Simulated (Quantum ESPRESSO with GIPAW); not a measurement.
# Working through the 17O shielding tensor of ZnO

A GIPAW calculation (PBEsol, plane-wave PAW, Quantum ESPRESSO with GIPAW in a patched development version; no macroscopic shape term) gives this shielding tensor, in ppm and Cartesian axes, for one O site of ZnO (atom 5; bound to Zn4; site symmetry m2m):

```
    242.11       -4.37        0.00
     -4.37      242.11        0.00
      0.00        0.00      208.20
```

The cell is the P4_2/mnm form of a database entry, atoms relaxed, static and at 0 K.

**Task.** Find the isotropic shielding, the principal values, span and skew, and the reduced anisotropy and asymmetry.

1. The isotropic value is a third of the trace: (242.11 + 242.11 + 208.20) / 3 = 230.8 ppm.

2. Line positions depend to first order on the symmetric part alone, (σ + σᵀ)/2, which here differs from the tensor by rounding at most. Less the isotropic value it is

```
     11.30       -4.37        0.00
     -4.37       11.30        0.00
      0.00        0.00      -22.61
```

3. For this traceless matrix D, let p = tr(D²)/6 = 134.1 and q = det(D)/2 = -1228. With φ = arccos(q / p^(3/2)) / 3 = 47.42°, the eigenvalues are 2√p cos(φ + 120°·m): 15.7, 6.9 and -22.6. So σ11 = 208.2, σ22 = 237.7 and σ33 = 246.5 ppm.

4. Span Ω = σ33 − σ11 = 38.3 ppm. Skew κ = 3(σ_iso − σ22)/Ω = -0.54.

5. In the Haeberlen order, zz is the value farthest from σ_iso (208.2), yy the nearest (237.7). The reduced anisotropy is σ_zz − σ_iso = -22.6 ppm and η = (σ_yy − σ_xx)/(σ_zz − σ_iso) = 0.39.

6. From the shielding alone, a static powder pattern of a rigid site is 38.3 ppm wide, with its peak 8.7 ppm from the most shielded edge; the quadrupolar coupling of this nucleus reshapes it and can swamp it.

Wall times in the study that this comes from, which may hold more runs than are used here (PBEsol, ZnO, 8 atoms, k-mesh 8×8×13, cutoff 55 Ry), all on 4 MPI ranks of Arm Neoverse V1, shared host:

| program | run | wall time |
| --- | --- | --- |
| Quantum ESPRESSO's pw.x | SCF | 6.9 min |
| Quantum ESPRESSO's gipaw.x | NMR shieldings | 62 min |

Each time is that of one step. Some steps read the files of earlier runs, which need not all be listed here.

[Banner, clock, file and message-heading lines were taken out of the pw.x and gipaw.x logs.]

[Logs are printed without paths, hosts, clocks, repeated set-up lines and the standing remarks that a program may print on its own settings, such as how far it seeks lower states.]

[Hosts, paths, dates, database ids (printed as entryN), source tags and the programs' standing remarks are cut or masked in the printed files.]

[This study's Quantum ESPRESSO runs used a patched development version (8.0dev).]
